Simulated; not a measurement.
# Cost against accuracy in the optics of CdH2SO (model structure)

Aim: to see which settings the spectrum of CdH2SO (model structure) depends on, and what each costs. The structure is a model built here, which may or may not match a known phase.

Main program and level: unnamed code; DFT, PBE, plane-wave PAW, default files, scalar-relativistic, independent-particle optical response without local fields.

Most raw output is cut from this account.

## 1. Starting point

The cell holds 5 atoms: 1 Cd, 1 S, 1 O and 2 H. Its edges and angles: a = 3.881 Å, b = 3.881 Å, c = 33.006 Å, α = 90.0°, β = 90.0°, γ = 120.0°. The O of the upper face replaced by S in a single layer of CdH2O2. Vacuum lies along c. The height across the vacuum is the one that the program set for its solve, not the one typed.

## 2. Relaxation

The structure was built or cut out here, so it is relaxed before any spectrum is computed.

This step: DFT, PBE, plane-wave PAW, default files, scalar-relativistic, relaxation.

Contents of input.yaml:

```yaml
crystal:
  lattice:
    - [3.88059981, 0.0, 0.0]
    - [-1.9402999, 3.36069802, 0.0]
    - [0.0, 0.0, 20.16976015]
  atoms:
    - { symbol: Cd, position: [0.33333333, 0.66666667, 0.5] }
    - { symbol: S, position: [0.0, 0.0, 0.56114356] }
    - { symbol: O, position: [0.66666667, 0.33333333, 0.43885644] }
    - { symbol: H, position: [0.0, 0.0, 0.61410086] }
    - { symbol: H, position: [0.66666667, 0.33333333, 0.38589914] }
  periodic: [true, true, false]
kpoints:
  mp_grid: { grid: [8, 8, 1] }
scf:
  occupations: { method: fermi_dirac, width: 0.05 }
hamiltonian:
  xc: pbe
  pseudopotentials: { kind: paw }
output:
  forces: true
  stress: true
relax:
  f_tol: 0.02
  max_steps: 50
  cell: {}
```

Launch:

```console
$ dft run input.yaml --threads 4 --pin off --max-ram 8192MiB --backend cpu --events-out ev --progress --plain --runs-dir out
```

The job ended after 14 s (4 threads of Intel Xeon Platinum 8488C (Sapphire Rapids), shared host; peak memory 0.78 GiB).

With the open boundary the program solves in a cell lengthened to 33.0 Å along the normal; volumes below are of that cell.

Relaxation path:

```csv
step,energy less that of the first step (eV),largest force component (eV/Å),volume (Å³)
1,0.0000,15.3948,430.44
2,-1.6065,5.1591,433.06
3,-1.8948,2.1847,428.18
4,-1.9709,0.2022,434.18
5,-1.9744,0.0490,437.42
6,-1.9743,0.0345,439.36
7,-1.9741,0.0117,440.32
8*,-1.9775,0.0117,440.32
```

Relaxation steps marked * repeat the geometry before them on a plane-wave basis chosen anew for their cell, so energy and pressure can jump there.

Forces are held to the 6 operations that the run works with; a distortion that breaks them can't arise in this run.

```csv
cell as run,before,after,change
a (Å),3.881,3.925,+1.1 %
b (Å),3.881,3.925,+1.1 %
```

The atoms that moved most (Å, along periodic axes as changes of fractional coordinates times the final cell, across vacuum about the mean position):

```csv
atom,dx,dy,dz,length
Cd1,0.000,0.000,-0.188,0.188
H4,0.000,0.000,0.168,0.168
H5,0.000,0.000,0.115,0.115
S2,0.000,0.000,-0.114,0.114
O3,0.000,0.000,0.019,0.019
```

The relaxed structure:

```xyz
5
Lattice="3.9249 0.0000 0.0000 -1.9624 3.3990 0.0000 0.0000 0.0000 33.0055" Properties=species:S:1:pos:R:3
Cd    0.0000    2.2660    9.8967
S     0.0000    0.0000   11.2042
O     1.9624    1.1330    8.8707
H     0.0000    0.0000   12.5542
H     1.9624    1.1330    7.8986
```

The relaxation ends with a largest force component of 0.012 eV/Å.

## 3. Spectrum

With the density converged, the vertical transitions are summed over the zone.

This step: DFT, PBE, plane-wave PAW, default files, scalar-relativistic, independent-particle optical response without local fields.

Contents of input.yaml:

```yaml
crystal:
  lattice:
    - [3.9248797561, -2.9e-09, 0.0]
    - [-1.9624398755, 3.3990455771, 0.0]
    - [0.0, 0.0, 33.0055479164]
  atoms:
    - { symbol: Cd, position: [0.3333333333, 0.6666666667, 0.2998494674] }
    - { symbol: S, position: [0.0, 0.0, 0.3394626511] }
    - { symbol: O, position: [0.6666666667, 0.3333333333, 0.268765201] }
    - { symbol: H, position: [0.0, 0.0, 0.3803656861] }
    - { symbol: H, position: [0.6666666667, 0.3333333333, 0.2393122827] }
  periodic: [true, true, false]
kpoints:
  mp_grid: { grid: [8, 8, 1] }
scf:
  occupations: { method: fixed }
hamiltonian:
  xc: pbe
  pseudopotentials: { kind: paw }
output:
  optics:
    e_range: [0, 15]
    de: 0.05
    sigma: 0.1
    nscf_kmesh: { grid: [12, 12, 1] }
    bands: { spectra_wanted_up_to: 15 }
```

Wall time 38 s (4 threads); peak memory 1.6 GiB; 2.4 min of CPU time.

This step gave:

* static polarisability along x: 1.518 Å
* onset (0.5 % absorbance, or the direct gap if higher): 2.976 eV
* strongest absorbance peak: 6.041 eV
* peak absorbance: 10.84 %
* least direct gap on the mesh: 1.531 eV
* bands summed: 95
* spectra valid up to: 19.85 eV
* program's estimate of the k-sum error in Im epsilon: 0.11 %
* electrons in the f-sum: 13.55

The absorbance of the free sheet, E ∥ x or y has structure finer than the step of the table below, so its rows give means over 0.5 eV, whole bins alone (the curve runs from 0 to 15 eV). Peaks (eV: height): 6.05: 10.8, 7.90: 7.79, 8.45: 9.64, 11.05: 6.87, 12.05: 6.64, 13.55: 6.22.

Table of absorbance of the free sheet, E ∥ x or y by photon energy; means over each step:

```csv
photon energy (eV),"absorbance of the free sheet, E ∥ x or y (%)"
1.0,0
1.5,0.140
2.0,0.259
2.5,0.252
3.0,0.929
3.5,2.11
4.0,2.01
4.5,2.72
5.0,5.99
5.5,6.08
6.0,9.10
6.5,7.39
7.0,6.49
7.5,5.78
8.0,6.71
8.5,8.88
9.0,7.71
9.5,6.54
10.0,4.67
10.5,5.50
11.0,6.33
11.5,5.22
12.0,5.75
12.5,4.86
13.0,4.73
13.5,5.49
14.0,3.75
14.5,4.43
```

## 4. Coarser mesh, 6×6×1

A change of the response mesh tests the sum over the zone.

input.yaml, as its differences from that of step 3:

```diff
@@ -24,3 +24,3 @@
     sigma: 0.1
-    nscf_kmesh: { grid: [12, 12, 1] }
+    nscf_kmesh: { grid: [6, 6, 1] }
     bands: { spectra_wanted_up_to: 15 }
```

Elapsed: 19 s, on 4 threads; peak memory 1.4 GiB.

Numbers from this step:

| Quantity | Value |
| --- | --- |
| program's estimate of the k-sum error in Im epsilon | 0.12 % |
| electrons in the f-sum | 13.56 |

The absorbance of the free sheet has structure finer than the step of the table below, so its rows give means over 0.5 eV, whole bins alone (the curve runs from 0 to 15 eV). Peaks (eV: height): base run 6.05: 10.8, 7.90: 7.79, 8.45: 9.64, 11.05: 6.87, 12.05: 6.64, 13.55: 6.22; coarser mesh, 6×6×1 6.05: 10.8, 7.90: 7.79, 8.45: 9.64, 11.05: 6.87, 12.05: 6.64, 13.55: 6.23.

The runs together. Table of absorbance of the free sheet by photon energy; means over each step:

```csv
photon energy (eV),base run (%),"coarser mesh, 6×6×1 (%)"
1.0,0,0
1.5,0.140,0.140
2.0,0.259,0.259
2.5,0.252,0.252
3.0,0.929,0.929
3.5,2.11,2.11
4.0,2.01,2.01
4.5,2.72,2.72
5.0,5.99,5.99
5.5,6.08,6.08
6.0,9.10,9.10
6.5,7.39,7.39
7.0,6.49,6.49
7.5,5.78,5.78
8.0,6.71,6.71
8.5,8.88,8.88
9.0,7.71,7.71
9.5,6.54,6.54
10.0,4.67,4.67
10.5,5.50,5.50
11.0,6.33,6.33
11.5,5.22,5.22
12.0,5.75,5.76
12.5,4.86,4.86
13.0,4.73,4.73
13.5,5.49,5.49
14.0,3.75,3.75
14.5,4.43,4.44
```

The static polarisability stays at 1.52 Å, the least direct gap stays at 1.53 eV, the onset stays at 2.98 eV and the strongest peak stays at 6.04 eV, in 49 % of the base run's time.

## 5. Functional PBEsol

The cell stays as it is, so only the potential changes with the functional.

This step: DFT, PBEsol, plane-wave PAW, default files, scalar-relativistic, independent-particle optical response without local fields.

input.yaml, as its differences from that of step 4:

```diff
@@ -17,3 +17,3 @@
 hamiltonian:
-  xc: pbe
+  xc: pbesol
   pseudopotentials: { kind: paw }
@@ -24,3 +24,3 @@
     sigma: 0.1
-    nscf_kmesh: { grid: [6, 6, 1] }
+    nscf_kmesh: { grid: [12, 12, 1] }
     bands: { spectra_wanted_up_to: 15 }
```

Elapsed: 37 s, on 4 threads; peak memory 1.6 GiB.

Read-outs, printed or worked out from the files:

```
static polarisability along x                         : 1.572 Å
onset (0.5 % absorbance, or the direct gap if higher) : 2.964 eV
strongest absorbance peak                             : 5.992 eV
peak absorbance                                       : 11.30 %
least direct gap on the mesh                          : 1.488 eV
spectra valid up to                                   : 19.83 eV
program's estimate of the k-sum error in Im epsilon   : 0.11 %
electrons in the f-sum                                : 13.64
```

The absorbance of the free sheet has structure finer than the step of the table below, so its rows give means over 0.5 eV, whole bins alone (the curve runs from 0 to 15 eV). Peaks (eV: height): base run 6.05: 10.8, 7.90: 7.79, 8.45: 9.64, 11.05: 6.87, 12.05: 6.64, 13.55: 6.22; functional PBEsol 6.00: 11.3, 7.85: 8.07, 8.40: 9.18, 11.05: 6.61, 12.00: 6.61, 13.20: 5.86.

The runs together. The absorbance of the free sheet by photon energy; means over each step:

```csv
photon energy (eV),base run (%),functional PBEsol (%)
1.0,0,0
1.5,0.140,0.168
2.0,0.259,0.259
2.5,0.252,0.255
3.0,0.929,0.985
3.5,2.11,2.15
4.0,2.01,2.19
4.5,2.72,3.42
5.0,5.99,6.42
5.5,6.08,6.52
6.0,9.10,9.29
6.5,7.39,7.22
7.0,6.49,6.43
7.5,5.78,5.83
8.0,6.71,7.17
8.5,8.88,8.54
9.0,7.71,7.63
9.5,6.54,6.43
10.0,4.67,4.62
10.5,5.50,5.59
11.0,6.33,6.31
11.5,5.22,5.34
12.0,5.75,5.71
12.5,4.86,4.91
13.0,4.73,4.88
13.5,5.49,5.00
14.0,3.75,3.67
14.5,4.43,4.57
```

The static polarisability goes from 1.52 to 1.57 Å, the least direct gap goes from 1.53 to 1.49 eV, the onset goes from 2.98 to 2.96 eV and the strongest peak goes from 6.04 to 5.99 eV, at about the same cost.

## 6. Runs side by side

Times are for 4 threads of Intel Xeon Platinum 8488C (Sapphire Rapids), shared host. Results by setting:

```csv
no.,run,static polarisability along x (Å),least direct gap on the mesh (eV),strongest absorbance peak (eV),"onset (0.5 % absorbance, or the direct gap if higher) (eV)",time,memory (GiB)
1,spectrum,1.518,1.531,6.041,2.976,38 s,1.6
2,"coarser mesh, 6×6×1",1.518,1.531,6.041,2.976,19 s,1.4
3,functional PBEsol,1.572,1.488,5.992,2.964,37 s,1.6
```

## 7. What came out

- static polarisability along x: 1.52 Å
- onset (0.5 % absorbance, or the direct gap if higher): 2.98 eV
- strongest absorbance peak: 6.04 eV
- peak absorbance: 10.8 %

In words: The static polarisability moves most in “functional PBEsol” (+4 %). It changes by under 1 % in “coarser mesh, 6×6×1”. The absorbance passes 0.5 % only at 2.98 eV, 1.44 eV above the least direct gap: the lowest transitions are weak or forbidden for this polarisation, or few states take part. Across the runs of step 6 the static polarisability along x runs from 1.52 Å (spectrum) to 1.57 Å (functional PBEsol), while the wall time spans a factor of 2.0. Excitons and phonon-assisted transitions are missing, and so are local fields; PBE gaps are as a rule too small, which pulls the onset down and the polarisability up. In the base run ε includes the program's bounded estimate of what the bands above those summed add. In the base run the cell is 33.0 Å high, and the in-plane polarisability is (ε − 1) times that height over 4π; a run in another cell uses its own height.

[Logs are printed without paths, hosts, clocks, repeated set-up lines and the standing remarks that a program may print on its own settings, such as how far it seeks lower states.]

[Hosts, paths, dates, database ids (printed as entryN), source tags and the programs' standing remarks are cut or masked in the printed files.]
